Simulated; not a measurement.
Records of electronic-structure calculations.

## EuS (Fm-3m): electron–phonon coupling and resistivity

The structure is cubic, space group Fm-3m (No. 225). The conventional cell has a = 5.849 Å, b = 5.849 Å, c = 5.849 Å, α = 90.00°, β = 90.00°, γ = 90.00°. Nearest to Eu lie 6 S at 2.92 Å. S has 6 Eu at 2.92 Å nearest. Farther neighbours and most contacts between anions are not listed.

```yaml
method: DFT PBE, scalar-relativistic, plane waves, PAW; PAW set soft_1
program: unnamed code
settings_of_one_run: cutoff 420 eV, 12×12×12 k-mesh, Gaussian occupations, smearing width 0.15 eV, collinear spin, 16×16×16 scattering mesh, 4×4×4 q-mesh, PAW set soft 1, starting moments 7.39 0 μB
cost: 9 runs, 12 min in all on 8 threads of Arm Neoverse V2, shared host (the runs of this entry)
notes: The run is spin-polarised, with a total moment of 6.96 μB a cell (absolute 7.09). The program’s warnings: given moment on shells. The crystal may be a metal at this level alone. This may be a metal at this level alone: the functional, the spin order or a missing U can close a gap that the real material has. In the run quoted no mode is imaginary at the wavevectors of the 4×4×4 mesh; wavevectors off that mesh are interpolated. Only scattering by harmonic phonons counts; impurities, grain boundaries, magnons and spin disorder and thermal expansion are left out. The magnetic order is the one started from and need not be the ground state. The 4f states of Eu are treated as bands, without U; where they hold local moments or sit near the Fermi level, these numbers describe another metal than the real one.
run: PBE, q 4×4×4, k 12×12×12, scattering 16×16×16
coupling_constant_lambda: spin up: 0.0290; spin down: 0.0406
log_mean_phonon_energy_omega_log: spin up: 19.9 meV; spin down: 12.8 meV
states_at_the_fermi_level: spin up: 0.668 states/eV/spin/cell; spin down: 0.0986 states/eV/spin/cell
resistivity_at_300_k: 25.9 μΩ cm
drude_plasma_energy: spin up: 0.965 eV; spin down: 0.969 eV
resistivity_times_mean_free_path: 67.6 × 10⁻¹⁶ Ω m²
hall_coefficient_at_300_k: -400 × 10⁻¹¹ m³/C
change_between_its_two_finest_scattering_meshes: λ 36 %, resistivity at 300 K 3 %
time_of_that_run: 7.3 min
```

On the last rung that gave a resistivity at the base settings (q 4×4×4, k 12×12×12, scattering 16×16×16), EuS (Fm-3m) has λ = 0.030 and a phonon-limited resistivity of 25.9 μΩ cm at 300 K. The coupling is weak (λ = 0.030), so phonons raise the electrons' mass at the Fermi surface by about 3.0 % in the mean of the spin channels, weighted by their densities of states, if this value holds on finer meshes.

[Logs are printed without paths, hosts, clocks, repeated set-up lines and the standing remarks that a program may print on its own settings, such as how far it seeks lower states.]

[Hosts, paths, dates, database ids (printed as entryN), source tags and the programs' standing remarks are cut or masked in the printed files.]
